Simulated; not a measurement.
**CaC2 (I4/mmm): relaxing the cell for a phonon run**

The structure is tetragonal, space group I4/mmm (No. 139). The conventional cell has a = 3.821 Å, b = 3.821 Å, c = 6.338 Å, α = 90.00°, β = 90.00°, γ = 90.00°. Ca has 10 C at 2.54 to 2.77 Å nearest. Nearest to C lie 1 C at 1.26 Å and 5 Ca at 2.54 to 2.77 Å. Farther neighbours are not listed.

```yaml
method: DFT PBEsol, scalar-relativistic, plane waves, PseudoDojo norm-conserving pseudopotentials
program: unnamed code
settings_of_one_run: cutoff 1115.67 eV, 12×12×12 k-mesh, fixed occupations
cost: 4 runs, 41 s in all on 4 threads of Arm Neoverse V2, shared host (the runs of this entry)
space_group_after_relaxation_within_0p01_a: I4/mmm
lattice_constant_a: 3.821 Å
lattice_constant_b: 3.821 Å
lattice_constant_c: 6.338 Å
volume_per_atom: 15.4 Å³
gap_on_the_k_mesh: 1.03 eV
```

The largest force component left is 0.23 meV/Å and the pressure is 0.000 GPa, within the tolerances set. The cell now holds 15.42 Å³/atom. The relaxation keeps the symmetry of its start, so it says nothing on stability against lower symmetry.

[Logs are printed without paths, hosts, clocks, repeated set-up lines and the standing remarks that a program may print on its own settings, such as how far it seeks lower states.]

[Hosts, paths, dates, database ids (printed as entryN), source tags and the programs' standing remarks are cut or masked in the printed files.]
